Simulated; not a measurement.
# Calculated records

### Yb (Fm-3m, 1 atom in the cell): phonons and vibrational spectra

It takes space group Fm-3m (No. 225, cubic). Conventional cell: a = 5.039 Å, b = 5.039 Å, c = 5.039 Å, α = 90.00°, β = 90.00°, γ = 90.00°. Nearest to Yb lie 12 Yb at 3.56 Å.

```xyz
1
Lattice="0.0000 2.5193 2.5193 2.5193 0.0000 2.5193 2.5193 2.5193 0.0000" Properties=species:S:1:pos:R:3 pbc="T T T"
Yb    0.0000    0.0000    0.0000
```

```
method                                                  : DFT PBEsol, scalar-relativistic, plane waves, PAW
program                                                 : unnamed code
settings of one run                                     : cutoff 420 eV, 16×16×16 k-mesh, 4×4×4 q-mesh, Methfessel-Paxton occupations, smearing width 0.2 eV
cost                                                    : 4 runs, 1.9 min in all on 8 threads of Intel Xeon Platinum 8488C (Sapphire Rapids), shared host (the runs of this entry)
notes                                                   : The program’s warnings: eigensolver not converged. With no gap, or one that is small against the smearing, the frequencies hang on the k mesh and the smearing, most of all near Kohn anomalies. The phonon runs are without spin polarisation, although Yb often carries a moment. The 4f shell is treated without a U, so valence and screening may be off. Spin-orbit coupling is left out, which can matter for the heavy elements here. A phonon run warned that its eigensolver left some bands unconverged in a pass. These are harmonic frequencies at zero temperature: anharmonic shifts, linewidths and thermal expansion are left out.
space group after relaxation (within 0.01 Å)            : Fm-3m
volume per atom                                         : 32.0 Å³
electronic character                                    : no gap on this mesh
lowest mode on the q mesh (acoustic modes at Γ apart)   : 30.4 cm⁻¹
highest frequency on the path or at a solved wavevector : 98.2 cm⁻¹
zero-point energy per atom                              : 12.0 meV
heat capacity at 300 K                                  : 24.7 J/(mol atoms K)
vibrational entropy at 300 K                            : 55.6 J/(mol atoms K)
Debye temperature (second moment)                       : 125 K
imaginary modes on the 4×4×4 q mesh                     : none
```

The structure is a minimum as far as tested: no mode is imaginary at the 8 irreducible wavevectors of the 4×4×4 mesh, and the softest away from the acoustic zeros lies at 30 cm⁻¹. With no gap, or one that is small against the smearing, the frequencies hang on the k mesh and the smearing, most of all near Kohn anomalies.

[Logs are printed without paths, hosts, clocks, repeated set-up lines and the standing remarks that a program may print on its own settings, such as how far it seeks lower states.]

[Hosts, paths, dates, database ids (printed as entryN), source tags and the programs' standing remarks are cut or masked in the printed files.]
